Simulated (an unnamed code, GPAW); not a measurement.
## Energy-loss spectra of Sr3SnP (model structure) at finite momentum

Wanted: the plasmon energy of Sr3SnP (model structure) and how it moves with q. The structure is a model built here, which may or may not match a known phase. It was built so: All Ca replaced by Sr and N replaced by P in the Pm-3m structure of Ca3SnN. The cell is first relaxed with the unnamed code.

Program: GPAW 26.7.0. Level of theory: DFT, PBE, plane-wave PAW (GPAW data sets), scalar-relativistic, RPA, finite momentum transfer. Results are calculated unless marked as measured.

## 1. Set-up

The structure is cubic, space group Pm-3m (No. 221). The conventional cell has a = 5.507 Å, b = 5.507 Å, c = 5.507 Å, α = 90.00°, β = 90.00°, γ = 90.00°. Nearest to Sn lie 6 Sr at 2.75 Å. Nearest to Sr lie 2 Sn at 2.75 Å and 8 Sr at 3.89 Å and 4 P at 3.89 Å. Nearest to P lie 12 Sr at 3.89 Å. All Ca replaced by Sr and N replaced by P in the Pm-3m structure of Ca3SnN. Farther neighbours are not listed.

## 2. Relaxation

The structure was built or cut out here, so it is relaxed before any spectrum is computed.

This step: DFT, PBE, plane-wave PAW, default files, scalar-relativistic, relaxation (unnamed code).

input.yaml

```yaml
crystal:
  lattice:
    - [5.50694878, 0.0, 0.0]
    - [0.0, 5.50694878, 0.0]
    - [0.0, 0.0, 5.50694878]
  atoms:
    - { symbol: Sn, position: [0.5, 0.5, 0.5] }
    - { symbol: Sr, position: [0.5, 0.5, 0.0] }
    - { symbol: Sr, position: [0.5, 0.0, 0.5] }
    - { symbol: Sr, position: [0.0, 0.5, 0.5] }
    - { symbol: P, position: [0.0, 0.0, 0.0] }
kpoints:
  mp_grid: { grid: [4, 4, 4] }
scf:
  occupations: { method: fermi_dirac, width: 0.05 }
hamiltonian:
  xc: pbe
output:
  forces: true
  stress: true
relax:
  f_tol: 0.02
  max_steps: 50
  cell: {}
```

Launch:

```sh
dft run input.yaml --threads 1 --pin off --max-ram 4096MiB --backend cpu --events-out ev --progress --plain --runs-dir out
```

Numbers of over 12 decimals in the logs are rounded to 6 here.

What it wrote:

```text
Engine: dft, aarch64-unknown-linux-gnu
Pseudopotentials: kind: paw
Pseudopotential: Sn, paw, valence charge 14, recommended cutoff 420 eV (normal), Sn.paw
Pseudopotential: Sr, paw, valence charge 10, recommended cutoff 420 eV (normal), Sr.paw
Pseudopotential: P, paw, valence charge 5, recommended cutoff 420 eV (normal), P.paw
Functional definition: PBE
  parameter kappa = 0.804
[...]
F+E_penalty+E_count = -17412.57524714 eV   max|allowed force component| = 3.708e-30 eV/Å   (the final SCF, on the basis selected at the relaxed cell)
  cell:  # Å, volume = 230.7728 Å³
    - [6.133780, 0, 0]
    - [0, 6.133780, 0.0]
    - [0, 0.0, 6.133780]
  atoms:
    - { symbol: Sn, position: [0.5, 0.5, 0.5] }
    - { symbol: Sr, position: [0.5, 0.5, 0] }
    - { symbol: Sr, position: [0.5, 0, 0.5] }
    - { symbol: Sr, position: [0, 0.5, 0.5] }
    - { symbol: P, position: [0, 0, 0] }
[key lines of the parts left out:]
SCF converged after 9 iterations
Free energy (F): -17412.575247 eV
Fermi energy:    4.210885 eV
P = ⅓ Tr σ = 0.0055 GPa (0.055 kbar)
```

The job ended after 27 s (1 thread of Arm Neoverse V2, shared host; peak memory 0.45 GiB).

Step by step:

| step | energy less that of the first step (eV) | largest force component (eV/Å) | pressure (GPa) | volume (Å³) |
| --- | --- | --- | --- | --- |
| 1 | 0.0000 | 0.0000 | 12.05 | 167.01 |
| 2 | -1.3185 | 0.0000 | 5.13 | 192.64 |
| 3 | -1.7877 | 0.0000 | 1.32 | 217.27 |
| 4 | -1.8349 | 0.0000 | 0.24 | 227.31 |
| 5 | -1.8366 | 0.0000 | 0.00 | 229.83 |
| 6* | -1.8501 | 0.0000 | 0.09 | 229.83 |
| 7 | -1.8504 | 0.0000 | 0.01 | 230.77 |
| 8* | -1.8504 | 0.0000 | 0.01 | 230.77 |

Relaxation steps marked * repeat the geometry before them on a plane-wave basis chosen anew for their cell, so energy and pressure can jump there.

The run keeps the 48 symmetry operations that it works with, so distortions that break them were not tested.

| conventional cell, symmetrised | before | after | change |
| --- | --- | --- | --- |
| a (Å) | 5.507 | 6.134 | +11.4 % |
| b (Å) | 5.507 | 6.134 | +11.4 % |
| c (Å) | 5.507 | 6.134 | +11.4 % |
| volume (Å³/atom) | 33.40 | 46.15 | +38.2 % |

The relaxed structure:

```xyz
5
Lattice="6.1338 0.0000 0.0000 0.0000 6.1338 0.0000 0.0000 0.0000 6.1338" Properties=species:S:1:pos:R:3 pbc="T T T"
Sn    3.0669    3.0669    3.0669
Sr    3.0669    3.0669    0.0000
Sr    3.0669    0.0000    3.0669
Sr    0.0000    3.0669    3.0669
P     0.0000    0.0000    0.0000
```

The relaxation ends with a pressure of 0.01 GPa.

## 3. Ground state

The self-consistent density comes first; it also tells whether there is a gap, which decides the occupations and the need for a Drude term.

This step: DFT, PBE, plane-wave PAW (GPAW data sets), scalar-relativistic, ground state (GPAW 26.7.0).

gs.py

```python
from ase import Atoms
from ase.dft.bandgap import bandgap
from gpaw import GPAW, PW, FermiDirac

atoms = Atoms(['Sn', 'Sr', 'Sr', 'Sr', 'P'],
              cell=[[6.13377993, 0.00000000, 0.00000000],
                    [0.00000000, 6.13377993, 0.00000000],
                    [0.00000000, 0.00000000, 6.13377993]],
              scaled_positions=[[0.50000000, 0.50000000, 0.50000000],
                                [0.50000000, 0.50000000, 0.00000000],
                                [0.50000000, 0.00000000, 0.50000000],
                                [1.00000000, 0.50000000, 0.50000000],
                                [0.00000000, 1.00000000, 1.00000000]],
              pbc=[True, True, True])
atoms.calc = GPAW(mode=PW(500), xc='PBE', kpts={'size': (4, 4, 4), 'gamma': True},
                  occupations=FermiDirac(0.05), maxiter=150, txt='gs.txt')
print('energy (eV)', atoms.get_potential_energy())
print('Fermi level (eV)', atoms.calc.get_fermi_level())
print('valence electrons', atoms.calc.get_number_of_electrons())
print('gap (eV)', bandgap(atoms.calc, output=None)[0])
print('direct gap (eV)', bandgap(atoms.calc, direct=True, output=None)[0])
atoms.calc.write('gs.gpw')
```

Launch:

```sh
OMP_NUM_THREADS=1 python gs.py
```

What it wrote:

```text
__  _  _
 | _ |_)|_||  |
 |__||  | ||/\| - 26.7.0

Versions:
  Python: 3.12.14
  ASE:    3.29.0
  Numpy:  2.5.5
  Scipy:  1.18.1
  Libxc:  7.0.0

Input parameters:
  mode=PW(ecut=500.0),
  kpts=MonkhorstPack(size=(4, 4, 4), gamma=True),
  maxiter=150,
  occupations=Occupations(name='fermi-dirac', width=0.05, fixmagmom=False),
  xc=XC(name='PBE')

Diagonalizing LCAO Hamiltonian
Converting LCAO to pw mode
[...]
| band index |      eig [eV] | occ [0-2] |
|          0 |       -33.166 |     2.000 |
|        ... |               |           |
|         14 |       -15.118 |     2.000 |
|         15 |       -15.118 |     2.000 |
[...]
|         26 |         3.850 |     0.000 |
|         27 |         3.850 |     0.000 |

No gap
No difference between direct/indirect transitions

--- standard output ---
energy (eV) -14.426729
Fermi level (eV) 2.619478
valence electrons 49.0
gap (eV) 0.0
direct gap (eV) 0.0
[key lines of the parts left out:]
Converged in 10 steps
Free energy:     -14.442434
dipole moment: (-40.745090, -40.745090, -40.745090)  # |e|*Ang
```

This step gave:

| Property | Result |
| --- | --- |
| energy | -14.43 eV |
| Fermi energy | 2.619 eV |
| electrons | 49 |

There are states at the Fermi level within the smearing, so the occupations stay smeared.

## 4. Bands for the response

The response needs many more empty bands than the density does.

This step: DFT, PBE, plane-wave PAW (GPAW data sets), scalar-relativistic, bands at fixed density (GPAW 26.7.0).

nscf.py

```python
from ase.dft.bandgap import bandgap
from gpaw import GPAW, FermiDirac

calc = GPAW('gs.gpw').fixed_density(kpts={'size': (6, 6, 6), 'gamma': True}, nbands=103, convergence={'bands': 97},
                                    occupations=FermiDirac(0.05), txt='nscf.txt')
print('gap (eV)', bandgap(calc, output=None)[0])
print('direct gap (eV)', bandgap(calc, direct=True, output=None)[0])
print('top band over the Fermi level (eV)', min(calc.get_eigenvalues(kpt=k)[96] for k in range(len(calc.get_ibz_k_points()))) - calc.get_fermi_level())
calc.write('full.gpw', mode='all')
```

Launch:

```sh
OMP_NUM_THREADS=1 python nscf.py
```

What it wrote:

```text
Diagonalizing LCAO Hamiltonian
Converting LCAO to pw mode
convergence criteria:
- Maximum integral of absolute [eigenst]ate change: 4e-08 eV^2 / valence electron
maximum number of iterations: 150

SCF iterations
|iter     |      energy | eigst |  dens |
|iter:   1||             | +3.66 |       |
|iter:   2||             | +2.36 |       |
|iter:   3||             | +1.43 |       |
[...]
|iter:  33||             | -7.14 |       |
|iter:  34||             | -7.37 |       |
|iter:  35||             | -7.67c|       |
SCF steps: 35
  __  _  _
 | _ |_)|_||  |
 |__||  | ||/\| - 26.7.0

Versions:
  Python: 3.12.14
  ASE:    3.29.0
  Numpy:  2.5.5
  Scipy:  1.18.1
  Libxc:  7.0.0

Input parameters:
  mode=PW(ecut=500.0),
  convergence={'bands': 97},
  gpts=array([32, 32, 32]),
  kpts=MonkhorstPack(size=(6, 6, 6), gamma=True),
  maxiter=150,
  nbands=103,
  occupations=Occupations(name='fermi-dirac', width=0.05, fixmagmom=False),
  parallel={},
  xc=XC(name='PBE')

--- standard output ---
gap (eV) 0.0
direct gap (eV) 0.0
top band over the Fermi level (eV) 20.943389
```

## 5. Loss at finite momentum

At finite momentum transfer the loss function −Im 1/ε shows plasmons and single-particle transitions.

This step: DFT, PBE, plane-wave PAW (GPAW data sets), scalar-relativistic, RPA, finite momentum transfer (GPAW 26.7.0).

eels.py

```python
import numpy as np
from gpaw.response.df import DielectricFunction

df = DielectricFunction('full.gpw', frequencies={'type': 'nonlinear', 'domega0': 0.03, 'omega2': 8},
                        ecut=50,
                        eta=0.05,
                        nbands=97,
                        txt='df.txt')
for i, q_c in enumerate([[0.1666666667, 0.0000000000, 0.0000000000], [0.3333333333, 0.0000000000, 0.0000000000], [0.5000000000, 0.0000000000, 0.0000000000], [0.6666666667, 0.0000000000, 0.0000000000], [1.0000000000, 0.0000000000, 0.0000000000]]):
    df.get_eels_spectrum(xc='RPA', q_c=np.array(q_c), filename=f'eels_{i}.csv')
```

Launch:

```sh
OMP_NUM_THREADS=1 python eels.py
```

What it wrote:

```text
Using integrator: PointIntegrator
NonLinearFrequencyDescriptor(from 0.000 to 58.501 eV, 485 points)
Nonperiodic BCs:  [False False False]
Using integrator: PointIntegrator
NonLinearFrequencyDescriptor(from 0.000 to 58.501 eV, 485 points)
Nonperiodic BCs:  [False False False]
Using integrator: PointIntegrator

Calculating chi0 body with:
    Ground state adapter containing:
    Number of spins: 1
    Number of kpoints: 216
    Number of irreducible kpoints: 20
    Number of completely occupied states: 19
    Number of partially occupied states: 26

    Linear response parametrization:
    q_c: [0.1666666667, 0.0, 0.0]
    Number of frequency points: 485
    Planewave cutoff: 50.0
    Number of bands: 97
    Number of planewaves: 183
    Broadening (eta): 0.05

Integrating chi0 body.

Symmetries of q_c:
    Direct symmetries (Uq -> q): 8
    Indirect symmetries (TUq -> q): 0
In total 8 allowed symmetries.

60 groups of equivalent kpoints. 72.222222% reduction.

Integral kind: spectral function
```

Numbers from this step:

```
centre of weight of the strongest loss peak in the window : 9.879 eV
```

The loss function −Im 1/ε(q,E) has structure finer than the step of the table below, so its rows give means over 1 eV, whole bins alone (the curve runs from 0 to 20.8 eV). Peaks (eV: height): q = 0.17 Å⁻¹ 7.8: 1.42, 9.8: 1.84, 10.2: 1.63, 10.7: 1.78; q = 0.34 Å⁻¹ 6.2: 0.677, 7.7: 0.920, 9.3: 1.48, 10.7: 1.79; q = 0.51 Å⁻¹ 7.0: 0.828, 9.3: 1.26, 10.5: 1.47, 11.9: 0.973; q = 0.68 Å⁻¹ 9.3: 0.849, 10.6: 0.860, 12.8: 1.01, 14.0: 0.926.

The momentum lies along (1.00, 0.00, 0.00); shown as far as the bands summed reach, 21 eV; sum at mesh points, not converged in k. Table of loss function −Im 1/ε(q,E) by energy loss; means over each step:

| energy loss (eV) | q = 0.17 Å⁻¹ | q = 0.34 Å⁻¹ | q = 0.51 Å⁻¹ | q = 0.68 Å⁻¹ |
| --- | --- | --- | --- | --- |
| 1 | 0.0950 | 0.0717 | 0.0571 | 0.0508 |
| 2 | 0.0801 | 0.0870 | 0.0829 | 0.0710 |
| 3 | 0.147 | 0.157 | 0.163 | 0.163 |
| 4 | 0.312 | 0.301 | 0.278 | 0.273 |
| 5 | 0.348 | 0.399 | 0.489 | 0.491 |
| 6 | 0.485 | 0.536 | 0.500 | 0.494 |
| 7 | 0.590 | 0.624 | 0.635 | 0.530 |
| 8 | 0.994 | 0.716 | 0.573 | 0.524 |
| 9 | 1.19 | 1.10 | 0.833 | 0.637 |
| 10 | 1.55 | 1.09 | 0.780 | 0.542 |
| 11 | 1.31 | 1.27 | 0.996 | 0.685 |
| 12 | 0.800 | 0.880 | 0.878 | 0.746 |
| 13 | 0.493 | 0.634 | 0.807 | 0.857 |
| 14 | 0.490 | 0.599 | 0.711 | 0.802 |
| 15 | 0.417 | 0.446 | 0.543 | 0.641 |
| 16 | 0.277 | 0.314 | 0.367 | 0.447 |
| 17 | 0.241 | 0.243 | 0.250 | 0.295 |
| 18 | 0.178 | 0.186 | 0.198 | 0.228 |
| 19 | 0.150 | 0.153 | 0.165 | 0.187 |
| 20 | 0.240 | 0.250 | 0.255 | 0.265 |

## 6. What came out

| Item | Value |
| --- | --- |
| centre of weight of the strongest loss peak in the window (loss at finite momentum, q = 0.17 per Å) | 9.88 eV |

What this shows: At q = 0.17 Å⁻¹ the loss function has distinct maxima near 7.8 eV, 9.7 eV, 10.2 eV and 10.7 eV. Loss at finite momentum: the centre of weight of the main loss peak, taken over the points above half height, moves from 9.9 eV at q = 0.17 Å⁻¹ to 12.9 eV at 0.68 Å⁻¹. Heights and fine structure depend on the k-mesh and the broadening typed. The window ends at 21 eV, and stronger loss can lie above it. 

[Machine, clock and banner lines and Python warnings are left out of the logs.]

[Logs are printed without paths, hosts, clocks, repeated set-up lines and the standing remarks that a program may print on its own settings, such as how far it seeks lower states.]

[Hosts, paths, dates, database ids (printed as entryN), source tags and the programs' standing remarks are cut or masked in the printed files.]
